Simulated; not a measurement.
## Computing U for Ce in CeIn3

Linear response gives U from how a shell's filling answers a small shift of its potential. The runs below do this for CeIn3.

Main program and level: unnamed code; functionals named at each step; plane waves, collinear spin, no spin–orbit coupling.

In doubt: a part-filled 4f shell, where there is one, can sit in one of many states, so energies may not be the lowest and differences between runs may mislead; too few empty bands were carried (steps 3, 4), so the values of those runs are not to be relied on.

### Step 1. Set-up

Symmetry: Pm-3m, No. 221, cubic system. The conventional cell has a = 4.691 Å, b = 4.691 Å, c = 4.691 Å, α = 90.00°, β = 90.00°, γ = 90.00°. Ce has 12 In at 3.32 Å nearest. In has 4 Ce at 3.32 Å and 8 In at 3.32 Å nearest. Farther neighbours are not listed.

As a file:

```cif
data_structure
_symmetry_space_group_name_H-M 'P 1'
_symmetry_Int_Tables_number 1
_cell_length_a 4.6907
_cell_length_b 4.6907
_cell_length_c 4.6907
_cell_angle_alpha 90.000
_cell_angle_beta 90.000
_cell_angle_gamma 90.000
_cell_volume 103.21
loop_
_atom_site_label
_atom_site_type_symbol
_atom_site_fract_x
_atom_site_fract_y
_atom_site_fract_z
_atom_site_occupancy
Ce1 Ce 0.00000 0.00000 0.00000 1
In2 In 0.00000 0.50000 0.50000 1
In3 In 0.50000 0.00000 0.50000 1
In4 In 0.50000 0.50000 0.00000 1
```

Open 4f shells have many stationary orbital fillings and no spin–orbit coupling acts here, so energy differences of a few meV can stem from the filling and not from the order.

### Step 2. The reference order

The response depends on the magnetic state, so a state is chosen first, with a typed U.

3 starts were run under PBE with U = 6.12 eV on Ce f; the lowest per atom is taken, and its run is shown. Energies are taken at zero occupation width.

input.yaml

```yaml
crystal:
  lattice:
    - [4.69074, 0.0, 0.0]
    - [0.0, 4.69074, 0.0]
    - [0.0, 0.0, 4.69074]
  atoms:
    - { symbol: Ce, position: [0.0, 0.0, 0.0], spin: 1.0 }
    - { symbol: In, position: [0.0, 0.5, 0.5] }
    - { symbol: In, position: [0.5, 0.0, 0.5] }
    - { symbol: In, position: [0.5, 0.5, 0.0] }
magnetization:
  spin_polarized: true
kpoints:
  mp_grid: { grid: [8, 8, 8] }
hamiltonian:
  xc: pbe
  hubbard: { sites: [{ species: Ce, l: f, u_eff: 6.12 }] }
scf:
  occupations: { method: fermi_dirac, width: 0.1 }
output:
  eigenvalues: true
```

Launch:

```bash
$ dft run input.yaml --threads 2 --pin off --max-ram 5120MiB --backend cpu --events-out ev --progress --plain --runs-dir out
```

Numbers of over 12 decimals in the logs are rounded to 6 here.

What it wrote:

```text
Ce: projections on atomic orbitals take those of the free atom [Kr 4d10] 4f1 5s2 5p6 5d1 6s2, of charge +0.00 (hamiltonian.pseudopotentials.projection_atoms); the dataset's partial waves leave at most 1.4e-5 of an orbital's norm unspanned inside its sphere
In: projections on atomic orbitals take those of the free atom [Kr] 4d10 5s2 5p1, of charge +0.00 (hamiltonian.pseudopotentials.projection_atoms); the dataset's partial waves leave at most 3.8e-6 of an orbital's norm unspanned inside its sphere
band count auto-derived: 36 (N_el = 51.0; filled up to band 26; 32 by the electrons, moments and atoms)
Engine: dft, aarch64-unknown-linux-gnu
Pseudopotentials: kind: paw
Pseudopotential: Ce, paw, valence charge 12, recommended cutoff 420 eV (normal), Ce.paw
Pseudopotential: In, paw, valence charge 13, recommended cutoff 420 eV (normal), In.paw
Functional definition: PBE
  parameter kappa = 0.804
  parameter beta = 0.066725
  exchange = pbe_x(kappa = kappa, mu = beta*pi^2/3)
  correlation = pbe_c(beta = beta)
Crystal: 4 atoms, lattice volume = 103.211 Å³
Basis set: ecut = 420 eV, 2007 PW (Γ)
Bands: 41, of which v1, the nominal top of the filled ones, is band 26 counted from 1 (25 counted from 0)
Symmetry: 48 space group operations
Space group: Pm-3m (ITA 221), of the structure as read, at distance tolerance 4.7e-5 Å
Magnetic group: BNS 221.92 (UNI 1594), of the structure as read, at distance tolerance 4.7e-5 Å
k-points: 35 of 512
Non-local potential: Ce, projectors of the file, l = 0: 3, l = 1: 2, l = 2: 2, l = 3: 3
[...]
Magnetization: 1.0189 μB (26.0094 up, 24.9906 down)
Absolute magnetization: 1.0835 μB (∫|ρ↑−ρ↓|, with the PAW one-centre terms)
Spin contamination: 0.0749 ħ² per cell (⟨S²⟩ above its minimum at these occupations)
Per-site moments (μB) at R_I (Å): [(0.999232, 1.368202), (-0.000899424, 1.368202), (-0.00727939, 1.368202), (-0.000899424, 1.368202)]
Free energy (F): -23370.269271 eV
Harris-Foulkes:  -23370.269271 eV  (|F-HF|=9.56e-9)
Internal energy: -23370.214483 eV  (E = F + TS)
E sigma→0 (E₀):  -23370.241877 eV
Entropy (-TS):   -0.054788 eV (-13.697 meV/atom)
Fermi energy:    12.074212 eV
--- Per-component energies (eV) ---
  E_band       = -33.689849
  E_kinetic    = 1098.196103
  E_local      = -3504.261821  (includes V_loc(G=0)·N_el)
  E_nonlocal   = 1058.700693
  E_hartree    = 1366.070531
  E_xc         = -871.370988
  E_vxc        = -548.437988  (∫ρ·V_xc dr)
  E_hubbard    = 0.172938  (on-site DFT+U / exact-exchange correction)
  E_vhub       = -2.809184  (the Hubbard potential's part of the band-sum identity)
  E_paw        = -17939.115169  (= ΣΔE_a)
  E_vpaw       = -867.221999  (= ΣTr[D̂ρ^β])
  E_aug_tail   = 0.000077  (compensation charges beyond the density's cutoff)
  E_ewald      = -4578.606847
  E_smearing   = -0.054788  (= −TS)
  E_closure    = 0.000000  (closes the sum)
  Σ components = -23370.269271   (vs F -23370.269271, Δ=0.00e0)
--- Band table (eV; the first three rows and the last of 150) ---
  k-point 0 ↑: bands = [... 22 lower, 9.0200, 10.9248, 10.9248, 10.9269, 14.0678, 14.0678, 14.1298, 14.6297, ... 11 higher]
  k-point 1 ↑: bands = [... 22 lower, 9.1129, 10.8848, 10.8862, 11.3117, 13.7678, 13.8588, 13.8704, 14.0779, ... 11 higher]
  k-point 2 ↑: bands = [... 22 lower, 9.4012, 10.7531, 10.7616, 12.0786, 12.6514, 13.5433, 13.7141, 14.1027, ... 11 higher]
  k-point 74 ↓: bands = [... 22 lower, 8.5882, 10.5781, 10.5781, 10.5811, 15.2684, 15.4897, 15.5566, 15.7857, ... 11 higher]
Occupation matrices written to <dir>
[key lines of the parts left out:]
SCF converged after 13 iterations (7 of them in the search for the orbital order of the open f shells)
```

The job ended after 40 s (2 threads of Arm Neoverse V2, shared host; peak memory 0.75 GiB).

Reading the cycles: dr2 is the Hartree energy of the density residual (eV), the measure of convergence; HF is the Harris–Foulkes estimate of the energy, which meets the free energy F at convergence.

| start | atoms | final state | energy (meV an atom) |
| --- | --- | --- | --- |
| parallel + | 4 | ferromagnetic | 0.0 |
| compensated q=(1/2,1/2,1/2) +− | 8 | antiferromagnetic | 2.0 |
| compensated q=(0,1/2,1/2) +− | 8 | antiferromagnetic | 1.4 |

Spin moment in the sphere by atom:

| atom | spin moment in the sphere (μB) |
| --- | --- |
| Ce1 | 0.999 |
| In2 | -0.001 |
| In3 | -0.007 |
| In4 | -0.001 |

Spin density of the compensated q=(1/2,1/2,1/2) +− start:

Spin density in the ac plane at fractional y = 0.000, with atoms of Ce and In within 0.2 Å of it.

Ten even steps from '0' (-1.4 e/Å³) to '9' (1.5 e/Å³), each cell a mean:
```
98654444444420134444444556
66655444444443334444444455
55555544444444444444444455
55445554444444454444444445
44444444444444444444444444
44444444444444444444444444
44444444444444444444444444
44444444444444444444444444
44444444444444444444444444
44444444444444444444444444
44444444444444444444444444
44444444444444444444444444
44444444444444444444444444
54444444445444444444554445
55444444444444444444555445
55544444444444444444455555
75544444444212444444445578
96544444444300344444444569
```
Columns run along a (9.4 Å), rows up along c (6.6 Å). Atoms in or near the plane, at fractional coordinates: Ce at (0.00, 0.00), Ce at (0.50, 0.00), In at (0.00, 0.50), In at (0.50, 0.50).

### Step 3. PBE, one cell

The cheapest recipe shifts the site in the one cell.

input.yaml, the sections that differ from step 2:

```yaml
crystal:
  lattice:
    - [4.69074, 0.0, 0.0]
    - [0.0, 4.69074, 0.0]
    - [0.0, 0.0, 4.69074]
  atoms:
    - { symbol: Ce, position: [0.0, 0.0, 0.0], spin: 1.1 }
    - { symbol: In, position: [0.0, 0.5, 0.5] }
    - { symbol: In, position: [0.5, 0.0, 0.5] }
    - { symbol: In, position: [0.5, 0.5, 0.0] }
kpoints:
  mp_grid: { grid: [6, 6, 6] }
hamiltonian:
  xc: pbe
  hubbard: { sites: [{ species: Ce, l: f, u_eff: linear-response }] }
# magnetization, scf, output: as in step 2
```

What it wrote:

```text
[...]
davidson cushion auto → on  (block headroom 5 < Hubbard manifold empty extent 7; pin scf.eigensolver.cushion to override)
LR-U cycle 1: input U_eff = [0.000] eV
Crystal: 4 atoms, lattice volume = 103.211 Å³
Basis set: ecut = 420 eV, 2007 PW (Γ)
Bands: 32, of which v1, the nominal top of the filled ones, is band 26 counted from 1 (25 counted from 0)
Symmetry: 48 space group operations
[...]
k-points: 20 of 216
[...]
Starting moments: Σ|m| = 1.1 μB on 1 of 4 sites
[...]
iter 1 solved again at ethr=2.22e-2 eV; its pass at ethr=1.00e-1 eV (dr2=1.13e1 eV) is discarded
[...]
SCF iter  15: F=—  HF=-23370.923376 eV  |F-HF|=—  |Δ(HF+E_count)|=   2.03e-2  Δρ=3.46e-3 (↑3.46e-3 ↓3.27e-3)  dr2=3.01e-2  dr2_m=5.24e-3  M=0.730 μB ∫|m|=0.749 μB  β_m=0.30  ethr=1.51e-4  ⟨swp⟩=2.8  Hψ=2979  notcnv=0
[...]
spin-set hold released at iteration 15 (site moments' squared step at or under half its running peak, from the soft ceiling on): the magnetisation degrees of freedom join the quasi-Newton model from the next iteration; the mixer history was flushed
SCF iter  16: F=—  HF=-23370.928609 eV  |F-HF|=—  |Δ(HF+E_count)|=   5.23e-3  Δρ=7.03e-3 (↑7.03e-3 ↓1.79e-3)  dr2=3.89e-2  dr2_m=1.71e-2  M=0.833 μB ∫|m|=0.852 μB  β_m=0.24  ethr=5.90e-5  ⟨swp⟩=4.2  Hψ=3371  notcnv=0
[...]
SCF iter  28: F=-23370.931504 eV  HF=-23370.931504 eV  |F-HF|=3.64e-12  |Δ(HF+E_count)|=  2.18e-11  Δρ=7.08e-8 (↑7.08e-8 ↓1.80e-8)  dr2=5.57e-12  dr2_m=1.14e-12  M=0.799 μB ∫|m|=0.817 μB  ethr=1.00e-12  ⟨swp⟩=2.0  Hψ=2816  notcnv=0
the highest band holds 1.165e-2 of 1 at k-index 19 (spin ↑), k = (-0.5000, -0.5000, -0.5000), over the threshold 1e-3 (by scf.eigensolver.empty_state_threshold) — raise scf.n_extra_bands (try 37 bands in all)
SCF 1 converged in 28 iterations: F = -23370.931504 eV  dr2 = 5.57e-12
[...]
Starting moments: Σ|m| = 1.1 μB on 1 of 4 sites; this step starts from the density that it was given
[...]
eigensolver tolerance schedule: the retry pair's looser diagonalisation over-reported the residual by 0.10 of it (diagonalisation noise at 0.11 of the residual, at the tolerance the schedule requests for it); recorded, not acted on — ethr = c·dr2/N_el stays at c = 1.0e-1
[...]
SCF 2 converged in 10 iterations: F = -23370.917682 eV  dr2 = 5.90e-13
[...]
LR-U cycle 1: largest |computed − input| of the U and V asked for = 4.9928 eV
LR-U result after 1 cycle(s), on one cell, whose images are shifted too, at d_alpha = 0.0125 eV:
  orbit [0]: n₀ = 1.1068, χ₀ = -1.1161 eV⁻¹, χ = -0.1698 eV⁻¹, U = 4.993 eV (written back: yes)
Signs of the perturbation — each orbit's converged response is one sign's alone; on orbit [0], the minus sign is not solved: the plus sign's trace and free energy read its response alike
[...]
SCF 3 converged in 35 iterations: F = -23369.045268 eV  dr2 = 1.43e-9
[...]
Symmetry: 16 space group operations
k-points: 40 of 216
[...]
SCF 4 converged in 7 iterations: F = -23370.322933 eV  dr2 = 2.97e-8
Symmetry: 12 space group operations
k-points: 32 of 216
[...]
SCF 5 converged in 12 iterations: F = -23370.083949 eV  dr2 = 9.28e-15
[...]
SCF 6 converged in 8 iterations: F = -23370.298128 eV  dr2 = 5.53e-9
[...]
SCF 7 converged in 2 iterations: F = -23370.322933 eV  dr2 = 1.43e-8
Symmetry: 4 space group operations
k-points: 80 of 216
[...]
SCF 8 converged in 3 iterations: F = -23370.322933 eV  dr2 = 7.00e-8
[...]
an SCF along what the orbitals of the run's state read of its open shells (or to have them read: on a GPU, or by another smearing), with 44 of the crystal's symmetry operations given up (80 k-points in place of 20), reached no lower state that the run goes on to. This is no proof of a minimum
SCF converged after 2 iterations
Magnetization: 1.0066 μB (26.0033 up, 24.9967 down)
Absolute magnetization: 1.0836 μB (∫|ρ↑−ρ↓|, with the PAW one-centre terms)
[...]
Per-site moments (μB) at R_I (Å): [(0.994319, 1.368202), (-0.00283207, 1.368202), (-0.00865729, 1.368202), (-0.00283207, 1.368202)]
Free energy (F): -23370.322933 eV
[...]
Internal energy: -23370.269611 eV  (E = F + TS)
E sigma→0 (E₀):  -23370.296272 eV
Entropy (-TS):   -0.053322 eV (-13.331 meV/atom)
Fermi energy:    12.012620 eV
[...]
--- Band table (eV; the first three rows and the last of 80) ---
  k-point 0 ↑: bands = [... 22 lower, 9.4597, 10.9138, 10.9138, 10.9156, 14.0724, 14.0724, 14.1349, 14.2426, ... 2 higher]
  k-point 1 ↑: bands = [... 22 lower, 9.4725, 10.8428, 10.8462, 11.5316, 13.3624, 13.5885, 13.7842, 14.0897, ... 2 higher]
  k-point 2 ↑: bands = [... 22 lower, 9.6964, 10.6389, 10.6524, 11.8825, 12.6991, 13.4954, 13.7337, 14.1255, ... 2 higher]
  k-point 39 ↓: bands = [... 22 lower, 8.5743, 10.5769, 10.5769, 10.5827, 15.2432, 15.2432, 15.2758, 15.3235, ... 2 higher]
Occupation matrices written to <dir>
```

It took 3.5 min on 2 threads; peak memory 1.4 GiB.

The response of each shell:

| site | electrons | χ₀ (1/eV) | χ (1/eV) | U (eV) |
| --- | --- | --- | --- | --- |
| Ce1 | 1.107 | -1.116 | -0.1698 | 4.99 |

For Ce1 the on-site elements alone give 1/χ₀ − 1/χ = 4.99 eV, the inverses of the full matrices 4.99 eV, and the program reports 4.99 eV. The state, moments and gap printed next belong to the closing SCF at this U.

Numbers from this step:

| Quantity | Value |
| --- | --- |
| magnetization | 1.007 μB |
| final state | ferromagnetic |
| largest moment | 0.994 μB |

U on Ce is 4.99 eV. All images of the site are shifted together here, so the value is not converged.

The run warns that the state on which the response was measured is in doubt.

### Step 4. PBE, q-mesh 2×2×2

A mesh of wavevectors stands for a supercell in which the shifted site is farther from its images.

Edit input.yaml of step 3 so:

```diff
@@ -16,3 +16,5 @@
   xc: pbe
-  hubbard: { sites: [{ species: Ce, l: f, u_eff: linear-response }] }
+  hubbard:
+    sites: [{ species: Ce, l: f, u_eff: linear-response }]
+    lr: { qmesh: [2, 2, 2] }
 scf:
```

What it wrote:

```text
[...]
LR-U cycle 1: input U_eff = [0.000] eV
Crystal: 4 atoms, lattice volume = 103.211 Å³
Basis set: ecut = 420 eV, 2007 PW (Γ)
Bands: 32, of which v1, the nominal top of the filled ones, is band 26 counted from 1 (25 counted from 0)
Symmetry: 48 space group operations
[...]
k-points: 20 of 216
[...]
Starting moments: Σ|m| = 1.1 μB on 1 of 4 sites
[...]
SCF iter  28: F=-23370.931504 eV  HF=-23370.931504 eV  |F-HF|=3.64e-12  |Δ(HF+E_count)|=  2.18e-11  Δρ=7.08e-8 (↑7.08e-8 ↓1.80e-8)  dr2=5.57e-12  dr2_m=1.14e-12  M=0.799 μB ∫|m|=0.817 μB  ethr=1.00e-12  ⟨swp⟩=2.0  Hψ=2816  notcnv=0
[...]
SCF 1 converged in 28 iterations: F = -23370.931504 eV  dr2 = 5.57e-12
[...]
LR-U reference ψ shed before the perturbed-orbit SCFs — 0.04 GiB of wavefunction and exchange-operator storage released
NSCF: frozen V_eff on 20 k-points
[...]
DFPT response loops at q = (0, 0, -0.5) (fractional): preconditioner auto → Kerker (q_TF=auto, 2.426 Å⁻¹) (partly filled bands, converged f_vac=0.001); β = 1.00, the filter's whole step (`scf.mixing.beta` (0.30) is not read by the response loops under this deck's `scf.mixing.preconditioner`; to damp them name `kerker` or `kerker_dos`, under which they read `scf.mixing.beta`, and type it under 1.00, their step now; both keys bind the ground state too); Broyden in place of MSR1
[...]
LR-U cycle 1: largest |computed − input| of the U and V asked for = 5.3013 eV
LR-U result after 1 cycle(s), on the 2×2×2 q mesh at shift [0, 0, 0]:
[...]
Symmetry: 16 space group operations
k-points: 40 of 216
[...]
SCF 3 converged in 8 iterations: F = -23370.312167 eV  dr2 = 7.87e-10
[...]
Symmetry: 12 space group operations
k-points: 32 of 216
[...]
SCF 4 converged in 8 iterations: F = -23370.071756 eV  dr2 = 4.91e-9
[...]
SCF 5 converged in 8 iterations: F = -23370.288611 eV  dr2 = 2.32e-9
[...]
SCF 6 converged in 2 iterations: F = -23370.312167 eV  dr2 = 4.34e-10
[...]
Symmetry: 4 space group operations
k-points: 80 of 216
[...]
SCF 7 converged in 3 iterations: F = -23370.312167 eV  dr2 = 3.76e-8
[...]
SCF converged after 2 iterations
Magnetization: 1.0071 μB (26.0036 up, 24.9964 down)
Absolute magnetization: 1.0842 μB (∫|ρ↑−ρ↓|, with the PAW one-centre terms)
[...]
Per-site moments (μB) at R_I (Å): [(0.995514, 1.368202), (-0.00297246, 1.368202), (-0.00858977, 1.368202), (-0.00297246, 1.368202)]
Free energy (F): -23370.312167 eV
[...]
Internal energy: -23370.258979 eV  (E = F + TS)
E sigma→0 (E₀):  -23370.285573 eV
Entropy (-TS):   -0.053188 eV (-13.297 meV/atom)
Fermi energy:    12.015557 eV
[...]
--- Band table (eV; the first three rows and the last of 80) ---
  k-point 0 ↑: bands = [... 22 lower, 9.3057, 10.9169, 10.9169, 10.9189, 14.0722, 14.0722, 14.1345, 14.3547, ... 2 higher]
  k-point 1 ↑: bands = [... 22 lower, 9.3186, 10.8451, 10.8485, 11.5349, 13.3937, 13.6119, 13.7875, 14.0894, ... 2 higher]
  k-point 2 ↑: bands = [... 22 lower, 9.6983, 10.6394, 10.6531, 11.8902, 12.7041, 13.5210, 13.7456, 14.1252, ... 2 higher]
  k-point 39 ↓: bands = [... 22 lower, 8.5762, 10.5773, 10.5773, 10.5826, 15.2749, 15.3919, 15.3919, 15.4755, ... 2 higher]
Occupation matrices written to <dir>
```

Run time: 5.2 min. Hardware: 2 threads; peak memory 1.4 GiB; 10 min of CPU time.

Bare and screened response, and U:

| site | electrons | χ₀ (1/eV) | χ (1/eV) | U (eV) |
| --- | --- | --- | --- | --- |
| Ce1 | 1.107 | -3.984 | -0.1798 | 5.30 |

For Ce1 the on-site elements alone give 1/χ₀ − 1/χ = 5.31 eV, the inverses of the full matrices 5.26 eV, and the program reports 5.30 eV, after an interpolation towards a dense mesh that it makes on unshifted meshes and on single cells of several shells. The state, moments and gap printed next belong to the closing SCF at this U.

Numbers from this step:

* magnetization: 1.007 μB
* final state: ferromagnetic
* largest moment: 0.996 μB

U on Ce is 5.30 eV here against 4.99 eV (+6 %) in the run that differs in the way the response is sampled alone (PBE, one cell), at 1.5 times its CPU time. Only one of the two values carries the program's interpolation, which is part of the difference.

The run warns that the state on which the response was measured is in doubt.

### Step 5. PBE, one cell

This input is changed on purpose, to see how the response run answers a poor choice.

input.yaml, the sections that differ from step 4:

```yaml
kpoints:
  mp_grid: { grid: [8, 8, 8] }
hamiltonian:
  xc: pbe
  hubbard:
    sites: [{ species: Ce, l: f, u_eff: linear-response }]
    lr: { max_cycles: 5 }
scf:
  occupations: { method: fermi_dirac, width: 0.1 }
  max_iter: 100
# crystal, magnetization, output: as in step 4
```

What it wrote:

```text
Error: inconsistent input (hamiltonian.hubbard.lr, hamiltonian.hubbard.sites[].u_eff, hamiltonian.hubbard.v[].v): tol/max_cycles/mixing control the self-consistent fixed-point loop, which the one-shot `linear-response` keyword does not run (on `qmesh` it reads tol unless dr2_threshold is set) — spell `self-consistent` on the computed `u_eff:` / `v:` or unset them
```

The job ended after 0.09 s (2 threads; peak memory 0.085 GiB).

The input was rejected at the start.

The program's message: “Error: inconsistent input (hamiltonian.hubbard.lr, hamiltonian.hubbard.sites[].u_eff, hamiltonian.hubbard.v[].v): tol/max_cycles/mixing control the self-consistent fixed-point loop, which the one-shot …”

The fault put into the input: cycles asked of a one-shot U.

(Part 1 of 2 ends here.)

[Logs and program files are shortened in this print: banners, set-up blocks, solver, clock and traceback lines can be left out without a mark of their own.]

[Logs are printed without paths, hosts, clocks, repeated set-up lines and the standing remarks that a program may print on its own settings, such as how far it seeks lower states.]

[Hosts, paths, dates, database ids (printed as entryN), source tags and the programs' standing remarks are cut or masked in the printed files.]

[Where a cell is said to come from a database of computed structures, the database is the Materials Project.]
